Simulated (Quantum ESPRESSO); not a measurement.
# Re (Rhenium): phonons by level of theory, part 2 of 3

Aim: how far do the phonons of Re (Rhenium) hang on the functional and the potentials?

Quantum ESPRESSO 7.5; DFT LDA, scalar-relativistic, plane waves, PseudoDojo norm-conserving pseudopotentials.

So far. Step 5 (Linear response at Γ): The acoustic modes at Γ come out as far as 0.4 cm⁻¹ from zero, where they should vanish, a small numerical error.

## (6) Modes with the sum rule

A rigid shift of the crystal must cost nothing, but grids and finite bases break this; the acoustic sum rule is imposed before the matrix is diagonalised again.

The input, dynmat.in:

```
 &input
    fildyn='g.dyn',
    asr='crystal',
    fileig='dynmat.eig',
 /
```

Run with:

```sh
$ dynmat.x -in dynmat.in > dynmat.out
```

Log:

```text
[banner, memory and clock lines left out]
Program DYNMAT v.7.5

     Reading Dynamical Matrix from file g.dyn
     ...Force constants read
     ...epsilon and Z* not read (not found on file)
     Acoustic Sum Rule: || Z*(ASR) - Z*(orig)|| =    0.000000E+00
     Acoustic Sum Rule: ||dyn(ASR) - dyn(orig)||=    2.902344E-06
     A direction for q was not specified:TO-LO splitting will be absent

     Polarizability (A^3 units)
     multiply by 1.000000 for Clausius-Mossotti correction
         0.000000    0.000000    0.000000
         0.000000    0.000000    0.000000
         0.000000    0.000000    0.000000

     IR activities are in (D/A)^2/amu units

# mode   [cm-1]    [THz]      IR
    1      0.00    0.0000    0.0000
    2      0.00    0.0000    0.0000
    3      0.00    0.0000    0.0000
    4    107.40    3.2197    0.0000
    5    121.48    3.6418    0.0000
    6    121.48    3.6418    0.0000
```

Run time: 0.47 s. Hardware: 1 thread of Arm Neoverse V2, shared host.

Unit eigenvectors of the mass-weighted matrix after the sum rule; no LO-TO term. Modes at Γ:

```tsv
mode	frequency (cm⁻¹)	symmetry
1	0.0	acoustic
2	0.0	acoustic
3	0.0	acoustic
4	107.4	B1g
5	121.5	E2g
6	121.5	E2g
```

Displacements in mode 4 (107.4 cm⁻¹), the largest set to 1:
```
Re1  0.00  0.00  1.00
Re2  0.00  0.00 -1.00
```

Displacements in mode 6 (121.5 cm⁻¹), the largest set to 1:
```
Re1  1.00  0.00  0.00
Re2 -1.00  0.00  0.00
```

The rule moves no optical mode by more than 0.1 cm⁻¹.

## (7) Relaxing the cell and atoms, PBE, PseudoDojo NC

Each level has its own equilibrium cell, and frequencies belong to that cell.

The potential files change with the level, under the same file names as before.

This step: DFT PBE, scalar-relativistic, plane waves, PseudoDojo norm-conserving pseudopotentials (Quantum ESPRESSO 7.5).

The input, relax.in:

```
 &control
    calculation='vc-relax',
    prefix='x',
    outdir='./tmp',
    pseudo_dir='./pseudo',
    tprnfor=.true.,
    tstress=.true.,
    forc_conv_thr=2.0d-05,
    etot_conv_thr=1.0d-07,
    nstep=40,
 /
 &system
    ibrav=0,
    nat=2,
    ntyp=1,
    ecutwfc=86,
    occupations='smearing',
    smearing='mv',
    degauss=0.02,
 /
 &electrons
    conv_thr=1.0d-11,
    mixing_beta=0.7,
    electron_maxstep=100,
 /
 &ions
 /
 &cell
    press_conv_thr=0.2,
 /
ATOMIC_SPECIES
 Re    186.2070  Re.upf
CELL_PARAMETERS angstrom
     2.734540014    0.000000000    0.000000000
    -1.367270007    2.368181120    0.000000000
     0.000000000    0.000000000    4.417919598
ATOMIC_POSITIONS crystal
 Re     0.333333333   0.666666667   0.250000000
 Re     0.666666667   0.333333333   0.750000000
K_POINTS automatic
 15 15 8 0 0 0
```

Run with:

```sh
$ OMP_NUM_THREADS=1 mpirun -n 8 pw.x -nk 8 -in relax.in > relax.out
```

Log:

```text
[banners, grids, parts of the stress and lines that vanish by symmetry left out]
[banner, memory and clock lines left out]
Program PWSCF v.7.5

[...]
kinetic-energy cutoff     =      86.0000  Ry
     charge density cutoff     =     344.0000  Ry
     scf convergence threshold =      1.0E-11
[...]
energy convergence thresh.=      1.0E-07
     force convergence thresh. =      2.0E-05
     press convergence thresh. =      2.0E-01
     Exchange-correlation= PBE
                           (   1   4   3   4   0   0   0)
[...]
24 Sym. Ops., with inversion, found (12 have fractional translation)
[...]
number of k points=   135  Marzari-Vanderbilt smearing, width (Ry)=  0.0200
[...]
End of self-consistent calculation
[...]
the Fermi energy is    24.9441 ev
!    total energy              =    -347.17080169 Ry
[...]
charge density cutoff     =     344.0000  Ry
     scf convergence threshold =      1.0E-13
[...]
press convergence thresh. =      2.0E-01
     Exchange-correlation= PBE
                           (   1   4   3   4   0   0   0)
[...]
24 Sym. Ops., with inversion, found (12 have fractional translation)
[...]
number of k points=   135  Marzari-Vanderbilt smearing, width (Ry)=  0.0200
[...]
End of self-consistent calculation
[...]
the Fermi energy is    23.7154 ev
!    total energy              =    -347.17576408 Ry
[...]
convergence has been achieved in  11 iterations
[...]
atom    1 type  1   force =    -0.00000000   -0.00000000   -0.00000000
     atom    2 type  1   force =     0.00000000    0.00000000    0.00000000
     Total force =     0.000000     Total SCF correction =     0.000000
[...]
total   stress  (Ry/bohr**3)                   (kbar)     P=        0.11
[...]
XML data file, charge density, pseudopotentials, collected wavefunctions
```

Wall time 56 s (8 MPI ranks); 7.4 min of CPU time.

Step by step:

```tsv
step	energy less that of the first step (eV)	largest force (eV/Å)	pressure (GPa)	volume (Å³)
1	0.0000	0.0000	17.59	28.61
2	-0.0010	0.0000	-14.87	31.25
3	-0.0673	0.0000	-0.41	29.92
4	-0.0673	0.0000	-0.03	29.89
5	-0.0673	0.0000	0.00	29.88
6	-0.0675	0.0000	0.01	29.88
```

```tsv
conventional cell, symmetrised	before	after	change
a (Å)	2.735	2.773	+1.4 %
b (Å)	2.735	2.773	+1.4 %
c (Å)	4.418	4.486	+1.5 %
volume (Å³/atom)	14.30	14.94	+4.5 %
```

Final coordinates:

```xyz
2
Lattice="2.7734 0.0000 0.0000 -1.3867 2.4018 0.0000 0.0000 0.0000 4.4862" Properties=species:S:1:pos:R:3 pbc="T T T"
Re    0.0000    1.6012    1.1215
Re    1.3867    0.8006    3.3646
```

Numbers from this step:

* volume per atom: 14.94 Å³
* pressure: 0.01067 GPa

The volume changes by +4.5 % from the cell with which this run began.

## (8) Self-consistent run for the response, PBE, PseudoDojo NC

The input, scf.in:

```
 &control
    calculation='scf',
    prefix='x',
    outdir='./tmp',
    pseudo_dir='./pseudo',
    tprnfor=.true.,
    tstress=.true.,
 /
 &system
    ibrav=0,
    nat=2,
    ntyp=1,
    ecutwfc=72.0,
    occupations='smearing',
    smearing='mv',
    degauss=0.02,
 /
 &electrons
    conv_thr=1.0d-12,
    mixing_beta=0.7,
    electron_maxstep=100,
 /
ATOMIC_SPECIES
 Re    186.2070  Re.upf
CELL_PARAMETERS angstrom
     2.773393066    0.000000000    0.000000000
    -1.386696533    2.401828850    0.000000000
     0.000000000    0.000000000    4.486191321
ATOMIC_POSITIONS crystal
 Re     0.333333333   0.666666667   0.250000000
 Re     0.666666667   0.333333333   0.750000000
K_POINTS automatic
 15 15 8 0 0 0
```

Run with:

```sh
$ OMP_NUM_THREADS=1 mpirun -n 8 pw.x -nk 8 -in scf.in > scf.out
```

Log:

```text
[banners, grids, parts of the stress and lines that vanish by symmetry left out]
[banner, memory and clock lines left out]
Program PWSCF v.7.5

[...]
kinetic-energy cutoff     =      72.0000  Ry
     charge density cutoff     =     288.0000  Ry
     scf convergence threshold =      1.0E-12
[...]
Exchange-correlation= PBE
                           (   1   4   3   4   0   0   0)
[...]
24 Sym. Ops., with inversion, found (12 have fractional translation)
[...]
number of k points=   135  Marzari-Vanderbilt smearing, width (Ry)=  0.0200
[...]
End of self-consistent calculation
[...]
the Fermi energy is    23.7155 ev
!    total energy              =    -347.17559112 Ry
[...]
convergence has been achieved in   9 iterations
[...]
atom    1 type  1   force =    -0.00000000   -0.00000000    0.00000000
     atom    2 type  1   force =     0.00000000    0.00000000    0.00000000
     Total force =     0.000000     Total SCF correction =     0.000000
[...]
total   stress  (Ry/bohr**3)                   (kbar)     P=       -0.07
[...]
XML data file, charge density, pseudopotentials, collected wavefunctions
```

The job ended after 11 s (8 MPI ranks; 86 s of CPU time).

Numbers from this step:

```
pressure : -0.007000 GPa
```

## (9) Zone-centre response, PBE, PseudoDojo NC

It starts from a fresh copy of the ground state of step 8.

The input, ph.in:

```
phonons
 &inputph
    prefix='x',
    outdir='./tmp',
    fildyn='g.dyn',
    tr2_ph=1.0d-18,
    alpha_mix(1)=0.4,
    nmix_ph=8,
 /
0.000000000000 0.000000000000 0.000000000000
```

Run with:

```sh
$ OMP_NUM_THREADS=1 mpirun -n 8 ph.x -nk 8 -in ph.in > ph.out
```

Log:

```text
[banners, grids, parts of the stress and lines that vanish by symmetry left out]
[banner, memory and clock lines left out]
Program PHONON v.7.5

[...]
Exchange-correlation= PBE
                           (   1   4   3   4   0   0   0)
[...]
kinetic-energy cut-off    =      72.0000  Ry
     charge density cut-off    =     288.0000  Ry
     convergence threshold     =      1.0E-18
[...]
Exchange-correlation= PBE
                           (   1   4   3   4   0   0   0)
[...]
q = (   0.0000000   0.0000000   0.0000000 )
     25 Sym.Ops. (with q -> -q+G )
     G cutoff =  200.3795  (  16635 G-vectors)     FFT grid: ( 30, 30, 48)
     number of k points=   135  Marzari-Vanderbilt smearing, width (Ry)=  0.0200
[...]
Mode symmetry, D_6h(6/mmm) point group:
[...]
Representation #   1 mode #   1
[...]
End of self-consistent calculation
     Convergence has been achieved
     Representation #   2 modes #   2   3
[...]
End of self-consistent calculation
     Convergence has been achieved
     Representation #   3 mode #   4
[...]
End of self-consistent calculation
     Convergence has been achieved
     Representation #   4 modes #   5   6
[...]
End of self-consistent calculation
     Convergence has been achieved
[...]
q = (    0.000000000   0.000000000   0.000000000 )
[...]
freq (    1) =       0.013373 [THz] =       0.446085 [cm-1]
     freq (    2) =       0.013373 [THz] =       0.446085 [cm-1]
     freq (    3) =       0.014127 [THz] =       0.471212 [cm-1]
     freq (    4) =       2.896416 [THz] =      96.614041 [cm-1]
     freq (    5) =       3.544482 [THz] =     118.231188 [cm-1]
     freq (    6) =       3.544482 [THz] =     118.231188 [cm-1]
[...]
Mode symmetry, D_6h(6/mmm) point group:
     freq (   1-   1) =          0.4  [cm-1]   --> A_2u            I
     freq (   2-   3) =          0.4  [cm-1]   --> E_1u            I
     freq (   4-   4) =         96.6  [cm-1]   --> B_1g
     freq (   5-   6) =        118.2  [cm-1]   --> E_2g            R
```

The job ended after 2.6 min (8 MPI ranks).

Numbers from this step:

| Quantity | Value |
| --- | --- |
| largest acoustic frequency at the zone centre before the sum rule | 0.47 cm⁻¹ |
| highest optical zone-centre mode (no LO-TO term) | 118.2 cm⁻¹ |
| lowest optical zone-centre mode | 96.61 cm⁻¹ |

The acoustic modes at Γ come out as far as 0.5 cm⁻¹ from zero, where they should vanish, a small numerical error.

## (10) Zone-centre analysis, PBE, PseudoDojo NC

dynmat.in is that of step 6.

Run with:

```sh
$ dynmat.x -in dynmat.in > dynmat.out
```

Log:

```text
[banner, memory and clock lines left out]
Program DYNMAT v.7.5

     Reading Dynamical Matrix from file g.dyn
     ...Force constants read
     ...epsilon and Z* not read (not found on file)
     Acoustic Sum Rule: || Z*(ASR) - Z*(orig)|| =    0.000000E+00
     Acoustic Sum Rule: ||dyn(ASR) - dyn(orig)||=    5.058567E-06
     A direction for q was not specified:TO-LO splitting will be absent

     Polarizability (A^3 units)
     multiply by 1.000000 for Clausius-Mossotti correction
         0.000000    0.000000    0.000000
         0.000000    0.000000    0.000000
         0.000000    0.000000    0.000000

     IR activities are in (D/A)^2/amu units

# mode   [cm-1]    [THz]      IR
    1     -0.00   -0.0000    0.0000
    2      0.00    0.0000    0.0000
    3      0.00    0.0000    0.0000
    4     96.61    2.8964    0.0000
    5    118.23    3.5445    0.0000
    6    118.23    3.5445    0.0000
```

Elapsed: 0.47 s, on 1 thread.

Unit eigenvectors of the mass-weighted matrix after the sum rule; no LO-TO term. Modes at Γ:

```tsv
mode	frequency (cm⁻¹)	symmetry
1	0.0	acoustic
2	0.0	acoustic
3	0.0	acoustic
4	96.6	B1g
5	118.2	E2g
6	118.2	E2g
```

Displacements in mode 4 (96.6 cm⁻¹), the largest set to 1:
```
Re1  0.00  0.00  1.00
Re2  0.00  0.00 -1.00
```

Displacements in mode 5 (118.2 cm⁻¹), the largest set to 1:
```
Re1  1.00  0.93  0.00
Re2 -1.00 -0.93  0.00
```

With PBE and PseudoDojo NC the highest optical mode lies at 118 cm⁻¹, -2.7 % from the first level, in a cell 4.5 % larger.

## (11) Check by a frozen phonon, PBE, PseudoDojo NC

The atoms are moved along one mode, by 0.015 Å at most in any Cartesian component, and the restoring forces give its frequency without the response code: a check of the response kernel of this functional.

The input, frozen.in:

```
 &control
    calculation='scf',
    prefix='x',
    outdir='./tmp',
    pseudo_dir='./pseudo',
    tprnfor=.true.,
 /
 &system
    ibrav=0,
    nat=2,
    ntyp=1,
    ecutwfc=72.0,
    occupations='smearing',
    smearing='mv',
    degauss=0.02,
 /
 &electrons
    conv_thr=1.0d-11,
    mixing_beta=0.7,
    electron_maxstep=100,
 /
ATOMIC_SPECIES
 Re    186.2070  Re.upf
CELL_PARAMETERS angstrom
     2.773393066    0.000000000    0.000000000
    -1.386696533    2.401828850    0.000000000
     0.000000000    0.000000000    4.486191321
ATOMIC_POSITIONS crystal
 Re     0.331444689   0.672911908   0.250000000
 Re     0.668555311   0.327088092   0.750000000
K_POINTS automatic
 15 15 8 0 0 0
```

Run with:

```sh
$ OMP_NUM_THREADS=1 mpirun -n 8 pw.x -nk 8 -in frozen.in > frozen.out
```

Log:

```text
[banner, memory and clock lines left out]
Program PWSCF v.7.5

     Message from routine setup:
     using ibrav=0 with symmetry is DISCOURAGED, use correct ibrav instead

     G-vector sticks info

     bravais-lattice index     =            0
     lattice parameter (alat)  =       5.2410  a.u.
     unit-cell volume          =     201.6638 (a.u.)^3
     number of atoms/cell      =            2
     number of atomic types    =            1
     number of electrons       =        30.00
     number of Kohn-Sham states=           19
     kinetic-energy cutoff     =      72.0000  Ry
     charge density cutoff     =     288.0000  Ry
     scf convergence threshold =      1.0E-11
     mixing beta               =       0.7000
     number of iterations used =            8  plain     mixing
     Exchange-correlation= PBE
                           (   1   4   3   4   0   0   0)

     celldm(1)=   5.240953  celldm(2)=   0.000000  celldm(3)=   0.000000
     celldm(4)=   0.000000  celldm(5)=   0.000000  celldm(6)=   0.000000

     crystal axes: (cart. coord. in units of alat)
               a(1) = (   1.000000   0.000000   0.000000 )
               a(2) = (  -0.500000   0.866025   0.000000 )
               a(3) = (   0.000000   0.000000   1.617582 )

     reciprocal axes: (cart. coord. in units 2 pi/alat)
               b(1) = (  1.000000  0.577350 -0.000000 )
               b(2) = (  0.000000  1.154701  0.000000 )
               b(3) = (  0.000000 -0.000000  0.618207 )

     PseudoPot. # 1 for Re read from file:
     ./pseudo/Re.upf
     Pseudo is Norm-conserving + core correction, Zval = 15.0
     Using radial grid of 1378 points,  8 beta functions with:
                l(1) =   0
                l(2) =   0
                l(3) =   1
                l(4) =   1
                l(5) =   2
                l(6) =   2
                l(7) =   3
                l(8) =   3

     atomic species   valence    mass     pseudopotential
     Re               15.00   186.20700     Re( 1.00)

      4 Sym. Ops., with inversion, found ( 2 have fractional translation)

   Cartesian axes

     site n.     atom                  positions (alat units)
         1        Re     tau(   1) = (  -0.0050113   0.5827588   0.4043956  )
         2        Re     tau(   2) = (   0.5050113   0.2832666   1.2131867  )

     number of k points=   565  Marzari-Vanderbilt smearing, width (Ry)=  0.0200

     Number of k-points >= 100: set verbosity='high' to print them.

     Dense  grid:    16635 G-vectors     FFT dimensions: (  30,  30,  48)

     Initial potential from superposition of free atoms

     starting charge      29.9994, renormalised to      30.0000
     Starting wfcs are   20 randomized atomic wfcs

     per-process dynamical memory:    59.1 Mb

     Self-consistent Calculation

     iteration #  1     ecut=    72.00 Ry     beta= 0.70
     Davidson diagonalization with overlap
     ethr =  1.00E-02,  avg # of iterations =  2.4

     Threshold (ethr) on eigenvalues was too large:
     Diagonalizing with lowered threshold

     Davidson diagonalization with overlap
     ethr =  1.87E-04,  avg # of iterations =  3.3

     total energy              =    -347.15926772 Ry
     estimated scf accuracy    <       0.06976045 Ry

     iteration #  2     ecut=    72.00 Ry     beta= 0.70
     Davidson diagonalization with overlap
     ethr =  2.33E-04,  avg # of iterations =  2.0

     total energy              =    -347.17463891 Ry
     estimated scf accuracy    <       0.00345315 Ry

     iteration #  3     ecut=    72.00 Ry     beta= 0.70
     Davidson diagonalization with overlap
     ethr =  1.15E-05,  avg # of iterations =  2.6

     total energy              =    -347.17528036 Ry
     estimated scf accuracy    <       0.00009200 Ry

     iteration #  4     ecut=    72.00 Ry     beta= 0.70
     Davidson diagonalization with overlap
     ethr =  3.07E-07,  avg # of iterations =  3.3

     total energy              =    -347.17529593 Ry
     estimated scf accuracy    <       0.00000767 Ry

     iteration #  5     ecut=    72.00 Ry     beta= 0.70
     Davidson diagonalization with overlap
     ethr =  2.56E-08,  avg # of iterations =  2.3

     total energy              =    -347.17529800 Ry
     estimated scf accuracy    <       0.00000027 Ry

     iteration #  6     ecut=    72.00 Ry     beta= 0.70
     Davidson diagonalization with overlap
     ethr =  9.16E-10,  avg # of iterations =  2.9

     total energy              =    -347.17529805 Ry
     estimated scf accuracy    <          8.2E-09 Ry

     iteration #  7     ecut=    72.00 Ry     beta= 0.70
     Davidson diagonalization with overlap
     ethr =  2.73E-11,  avg # of iterations =  3.5

     total energy              =    -347.17529806 Ry
     estimated scf accuracy    <          1.6E-09 Ry

     iteration #  8     ecut=    72.00 Ry     beta= 0.70
     Davidson diagonalization with overlap
     ethr =  5.28E-12,  avg # of iterations =  2.0

     End of self-consistent calculation

     Number of k-points >= 100: set verbosity='high' to print the bands.

     the Fermi energy is    23.7183 ev

!    total energy              =    -347.17529806 Ry
     estimated scf accuracy    <          2.1E-12 Ry
     smearing contrib. (-TS)   =       0.00089711 Ry
     internal energy E=F+TS    =    -347.17619517 Ry

     The total energy is F=E-TS. E is the sum of the following terms:
     one-electron contribution =     -37.15058659 Ry
     hartree contribution      =      38.43338950 Ry
     xc contribution           =     -69.23317789 Ry
     ewald contribution        =    -279.22582019 Ry

     convergence has been achieved in   8 iterations

     Forces acting on atoms (cartesian axes, Ry/au):

     atom    1 type  1   force =     0.00512845   -0.00555392    0.00000000
     atom    2 type  1   force =    -0.00512845    0.00555392    0.00000000

     Total force =     0.010691     Total SCF correction =     0.000000

     XML data file, charge density, pseudopotentials, collected wavefunctions
```

Wall time 35 s (8 MPI ranks); 4.6 min of CPU time.

Numbers from this step:

```yaml
frequency_from_the_forces: 117.8 cm⁻¹
frequency_from_linear_response: 118.2 cm⁻¹
```

The forces give 117.8 cm⁻¹ against 118.2 cm⁻¹ from linear response after the sum rule.

## (12) Check by a frozen phonon, PBE, PseudoDojo NC

The atoms are moved along one mode, by 0.015 Å at most in any Cartesian component, and the restoring forces give its frequency without the response code: a check of the response kernel of this functional.

frozen.in: that of step 11 with these lines changed.

```diff
@@ -28,4 +28,4 @@
 ATOMIC_POSITIONS crystal
- Re     0.331444689   0.672911908   0.250000000
- Re     0.668555311   0.327088092   0.750000000
+ Re     0.333333333   0.666666667   0.253343593
+ Re     0.666666667   0.333333333   0.746656407
 K_POINTS automatic
```

Log:

```text
[banners, grids, parts of the stress and lines that vanish by symmetry left out]
[banner, memory and clock lines left out]
Program PWSCF v.7.5

[...]
kinetic-energy cutoff     =      72.0000  Ry
     charge density cutoff     =     288.0000  Ry
     scf convergence threshold =      1.0E-11
[...]
Exchange-correlation= PBE
                           (   1   4   3   4   0   0   0)
[...]
12 Sym. Ops., with inversion, found
[...]
number of k points=   192  Marzari-Vanderbilt smearing, width (Ry)=  0.0200
[...]
End of self-consistent calculation
[...]
the Fermi energy is    23.7119 ev
!    total energy              =    -347.17548175 Ry
[...]
convergence has been achieved in  11 iterations
[...]
atom    1 type  1   force =     0.00000000    0.00000000   -0.00398711
     atom    2 type  1   force =     0.00000000    0.00000000    0.00398711
     Total force =     0.005639     Total SCF correction =     0.000009

     XML data file, charge density, pseudopotentials, collected wavefunctions
```

Wall time 15 s (8 MPI ranks); 2.1 min of CPU time.

This step gave:

| Quantity | Value |
| --- | --- |
| frequency from the forces | 99.9 cm⁻¹ |
| frequency from linear response | 96.6 cm⁻¹ |

The forces give 99.9 cm⁻¹ against 96.6 cm⁻¹ from linear response after the sum rule.

(Part 2 of 3 ends here.)

[Host names and launcher messages were left out of these logs when they were recorded.]

[Logs are printed without paths, hosts, clocks, repeated set-up lines and the standing remarks that a program may print on its own settings, such as how far it seeks lower states.]

[Hosts, paths, dates, database ids (printed as entryN), source tags and the programs' standing remarks are cut or masked in the printed files.]
